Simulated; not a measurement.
# P_i (4-fold void) in BP (F-43m), charge +1, part 2 of 2

One charge state (+1) of a self-interstitial in BP (F-43m), run in a cell of 54 host atoms with 1 P put in.

Plane-wave PAW DFT, r2SCAN; relaxation and single points of a defect supercell at fixed charge in a uniform background.

So far: The starting structure; Relaxation, r2SCAN.

## Step 3: Single point

Level of this step: plane-wave PAW DFT, r2SCAN; single point of a charged defect supercell on the structure relaxed with r2SCAN; PAW set soft_1.

This run also reports how far each state near the gap is spread.

qp1.point/input.yaml

```yaml
crystal:
  checkpoint: "../qp1.relax.run"
  host: checkpoint
total_charge: 1
basis:
  ecutwfc: 500
  xc_grid: 2
hamiltonian:
  xc: r2scan
  pseudopotentials: { kind: paw, paw: { folder: soft_1 } }
kpoints:
  mp_grid: { grid: [2, 2, 2], shift: [0.5, 0.5, 0.5] }
scf:
  occupations: { method: fixed }
  max_iter: 80
output:
  forces: true
  eigenvalues: true
  charged_corrections:
    epsilon: 9.31
    static_epsilon: 9.42
    defect_position: [0.75, 0.083333, 0.75]
  eigenstates: { localisation: true }
  populations: true
  band_densities: [{ bands: [v1, v1] }, { bands: [c1, c1] }]
  write_density: true
  write_potential: true
  volumetric_format: npy
checkpoint:
  read: "../qp1.relax.run"
  write: "../qp1.point.run"
  compress: false
  write_wavefunctions: false
  write_every: 100000
```

Started as:

```sh
> dft run input.yaml --threads 4 --pin off --max-ram 7536MiB --backend cpu --events-out ev --progress --plain --runs-dir out
```

Numbers of over 12 decimals in the logs are rounded to 6 here.

The log of the run:

```text
[...]
crystal.checkpoint: the structure is that of <dir>, a `relax` run, at its step 10: its result, under r2scan at a charge of 1 e; 55 atoms read, 0 with a starting moment; crystal.structure_sha256 for this input is
[...]
Crystal: 55 atoms, lattice volume = 630.129 Å³
Basis set: ecut = 500 eV, 16049 PW (Γ), exchange–correlation on 144×144×144 points (8 copies of the dense FFT grid, shifted against one another)
Bands: 165, of which v1, the nominal top of the filled ones, is band 110 counted from 1 (109 counted from 0)
Symmetry: 1 space group operations
[...]
k-points: 4 of 8 (time reversal used)
[...]
SCF iter   1: F=—  HF=-25511.153489 eV  |F-HF|=—  |Δ(HF+E_count)|=         —  Δρ=1.74e-6  dr2=1.47e-8  dr2_τ=2.23e-10  ethr=2.11e-11  ⟨swp⟩=3.0  Hψ=1548  notcnv=0
[...]
SCF iter   2: F=-25511.153489 eV  HF=-25511.153489 eV  |F-HF|=2.92e-9  |Δ(HF+E_count)|=   4.75e-9  Δρ=1.09e-6  dr2=5.75e-9  dr2_τ=6.84e-11  ethr=6.67e-12  ⟨swp⟩=9.0  Hψ=3404  notcnv=0
SCF 1 converged in 2 iterations: F = -25511.153489 eV  dr2 = 5.75e-9
[...]
SCF converged after 2 iterations
Free energy (F): -25511.153489 eV
[...]
Internal energy: -25511.153489 eV  (E = F + TS)
E sigma→0 (E₀):  -25511.153489 eV
Fermi energy:    9.829366 eV
[...]
--- Forces (eV/Å), atoms counted from 1 ---
  atom   1  B      0.00093213     0.00067286     0.00181926
  atom   2  P     -0.00031802    -0.00020063    -0.00071350
  [... 2 atoms left out ...]
  atom   5  B     -0.00101626     0.00021790     0.00170982
  [... 16 atoms left out ...]
  atom  22  P     -0.00071964     0.00076758    -0.00192325
  [... 13 atoms left out ...]
  atom  36  P     -0.00041144    -0.00099466    -0.00017792
  atom  37  B      0.00572114     0.00465227    -0.00403066
  [... 2 atoms left out ...]
  atom  40  P     -0.00845687    -0.00974012     0.00050397
  atom  41  B      0.00032934     0.00074891     0.00028689
  [... 5 atoms left out ...]
  atom  47  B      0.00275598    -0.00326032     0.00623974
  [... 4 atoms left out ...]
  atom  52  P      0.00102858    -0.00072158    -0.00144064
  [... 1 atom left out ...]
  atom  54  P     -0.00357490    -0.00248058    -0.00697351
  atom  55  P     -0.00224455     0.00375886     0.00380075
  max |Σ_I F_I| component: 2.27e-3 eV/Å
--- Charged-cell corrections in eV (Makov–Payne, q = +1.000 e, ε = 9.310 of the electrons, 9.420 with the ions) ---
[...]
E_corr1          = +0.260537  (monopole, q²α_M/2εL)
  F Makov-Payne    = n/a  (the rows are of the electrons' constant alone; dft place-levels tells what screens the charge)
[...]
--- Band table (eV) ---
[...]
[... further k-points left out ...]
--- Löwdin populations: 55 sites ---
  site symbol       q [e]
     0      B      3.6437
     1      P      4.2624
  [... 2 atoms left out ...]
     4      B      3.5467
  [... 16 atoms left out ...]
    21      P      4.2687
  [... 13 atoms left out ...]
    35      P      4.2686
    36      B      3.5439
  [... 2 atoms left out ...]
    39      P      4.2455
    40      B      3.6406
  [... 5 atoms left out ...]
    46      B      3.5441
  [... 4 atoms left out ...]
    51      P      4.2697
  [... 1 atom left out ...]
    53      P      4.2455
    54      P      4.6156
  spilling = 0.009668 (of n_electrons = 220.000000)
--- Band densities, each state counted as filled ---
  window                                       electrons  max residual (eV)  cut levels
  bands: [v1, v1]                               2.000000             2.0e-9           0
  bands: [c1, c1]                               2.000000             3.1e-5           0
```

Wall time 29 s (4 threads of Arm Neoverse V1, shared host); peak memory 2.6 GiB.

States next to the filling edge at the first k-point, on the run's own zero (eigenstates.tsv). The participation number counts the atoms that a state is spread over, of 55; bands count from 0.

```csv
spin,band,energy (eV),occupation,participation,largest share on,share
both,104,8.252,2.00,52.4,B17,0.03
both,105,8.329,2.00,49.4,B33,0.04
both,106,8.985,2.00,13.5,P55,0.21
both,107,9.188,2.00,52.2,B33,0.03
both,108,9.189,2.00,52.2,B33,0.02
both,109,9.311,2.00,8.8,P55,0.31
both,110,10.667,0.00,20.9,P24,0.15
both,111,10.687,0.00,21.7,P40,0.12
both,112,11.190,0.00,30.6,B47,0.07
both,113,11.198,0.00,31.3,B5,0.08
both,114,11.649,0.00,49.4,P44,0.03
```

Under r2SCAN at the first k-point of a 2×2×2 shifted mesh, the highest filled state is spread over 9 of 55 atoms, and the lowest empty one, 1.36 eV above it, is spread over 21 of 55 atoms.

Valence electrons by atom (Löwdin), nearest atoms first, with the excess over far atoms of the same element, which can also hold differences between inequivalent host sites (the log counts sites from 0):

```csv
atom,distance from the centre (Å),electrons,excess
P55,0.88,4.616,0.344
B41,1.98,3.641,0.009
B5,2.01,3.547,-0.084
B47,2.02,3.544,-0.087
B37,2.02,3.544,-0.087
P52,2.32,4.270,-0.002
P22,2.33,4.269,-0.003
P36,2.33,4.269,-0.003
```

Smooth density of the highest filled band in the ac plane at fractional y = 0.083, through the centre, with atoms of P within 0.45 Å of it.

Ten steps, logarithmic in the rise over the least value, from '_' (0.00 Å⁻³) to '@' (0.12 Å⁻³), each cell a mean:
```
==::..____________....____..::==****++----==--::..::==
----::..__________..........::--==++====**##**++--..::
..::::..____________............::--==++##@@@@%%**--..
__........______________......__..--**####%%@@@@%%++::
..__....__________________..____..--**%%%%##%%@@%%**--
..______________________________..::++##@@@@######**--
::....__________________________..::--++##%%%%**++==--
++--::__________________________..::::--++****++==++++
**++--..______....______________....::::::--------++**
**++--::..____....________________........__....::==++
====--::::..__________________________________....--==
::::::::::::..______________________________........::
......::::::....____________________________..........
____......::::....____________________________......__
______....::::::::....__________________________......
..________....::::::....__________________________....
..______________..::::..________....__________________
__________________::::....______......________________
__________________..::::::......______________________
__________________....::::::::..______________________
____________________....::::::::..__________......____
______________________....::::::--::..______..::::....
..______________________....::==++==--..______..::--::
--..____________....______..--==****++--....__..::--==
```
Columns run along a (9.6 Å), rows up along c (9.6 Å). Atoms in or near the plane, at fractional coordinates: P at (0.79, 0.79).

Smooth density of the lowest empty band in the ac plane at fractional y = 0.083, through the centre, with atoms of P within 0.45 Å of it.

Ten steps, logarithmic in the rise over the least value, from '0' (0.000 Å⁻³) to '9' (0.063 Å⁻³), each cell a mean:
```
322110112333344567764211122
333321122333334457898642122
222332112222233346899875311
111233211111123324799987521
011122210000012221477778740
011011211000001211246789862
221100111000000111124689975
432210011100000000012357876
543211001211111100011124676
654321111221122210112223456
554322111122222221012334455
443221111111122221001233444
332211111111112211000122333
221111111111111111000001222
110011122221111211000001222
100012222332211221110001222
100012221233222211121101222
111111221233322210122211111
111111111123332210012222111
011111111122332221011233210
011111100112333322111123321
111111100012344433221112222
110111100112344554321111222
211000101222345555531001122
```
Columns run along a (9.6 Å), rows up along c (9.6 Å). Atoms in or near the plane, at fractional coordinates: P at (0.79, 0.79).

Valence density in the ac plane at fractional y = 0.083, through the centre, with atoms of P within 0.45 Å of it. It is the smooth field of the valence electrons, not physical close to the nuclei.

Ten even steps from '0' (0.04 e/Å³) to '9' (0.82 e/Å³), each cell a mean:
```
741001479741001367631101379
752111247752111246765321246
332111123332111124688763223
111111111111111112588687311
000001110000001111378458520
000001221000001221248868731
100002343100002343224789853
310002477420002477421245776
631001479841001479741112467
642111247752111257742111245
332111123332111123332111122
111111111111111111111111111
000001110000001110000001110
000001221000001221000001221
100002343100001343100002343
420002477420002477420002477
741001479741001379741001479
752111247752111247752111247
332111123332111123332111123
111111111111111111111111111
000001110000001110000001110
000001221000001221000001221
100002343100002342100002343
420002577410002465310002477
```
Columns run along a (9.6 Å), rows up along c (9.6 Å). Atoms in or near the plane, at fractional coordinates: P at (0.79, 0.79).

## Step 4: Results

```yaml
charge: +1
total_moment: none, the run has no spin polarisation
energy_over_the_lowest_state_of_this_charge_uncorrected: 0.07 eV
energy_gained_in_the_first_finished_relaxation_of_this_state_as_set_up: 3.88 eV, from the start as set up
largest_displacement_from_the_places_given_at_the_start: 0.88 Å
neighbours_of_p55: B 1.96, B 1.96, B 1.97, P 2.13, P 2.14, P 2.14 Å
highest_filled_state_at_the_first_k_point: spread over 9 of 55 atoms
lowest_empty_state_at_the_first_k_point: 1.36 eV above it, spread over 21 of 55 atoms
```

At charge +1 the cell relaxes by 3.88 eV from its start (a figure that depends in part on that start) in its first finished relaxation; after the last one (r2SCAN) atoms stand up to 0.88 Å from the places given at the start; at the first k-point the highest filled state is spread over 9 of 55 atoms and the lowest empty one lies 1.36 eV above it. Another run of this charge, with another spin or start, lies 0.07 eV lower under r2SCAN at a 2×2×2 shifted mesh, a margin that sampling or further relaxation can turn. The energy fell by 3.876 eV from the randomly displaced start; against the sites as typed, P55 ends farthest off, by 0.88 Å, once the mean shift is taken out. P55 ends 0.88 Å from where it was put, so the defect's name tells the start alone. What this leaves open: r2SCAN makes the gap too small and tends to spread out bound carriers.

[Logs are printed without paths, hosts, clocks, repeated set-up lines and the standing remarks that a program may print on its own settings, such as how far it seeks lower states.]

[Hosts, paths, dates, database ids (printed as entryN), source tags and the programs' standing remarks are cut or masked in the printed files.]

[A defect's name tells the site on which it was built; relaxed atoms can leave that site.]

[For some hosts the program warned that the k-mesh of the response run may be too coarse for force constants and the static dielectric constant; such warnings are not shown here.]
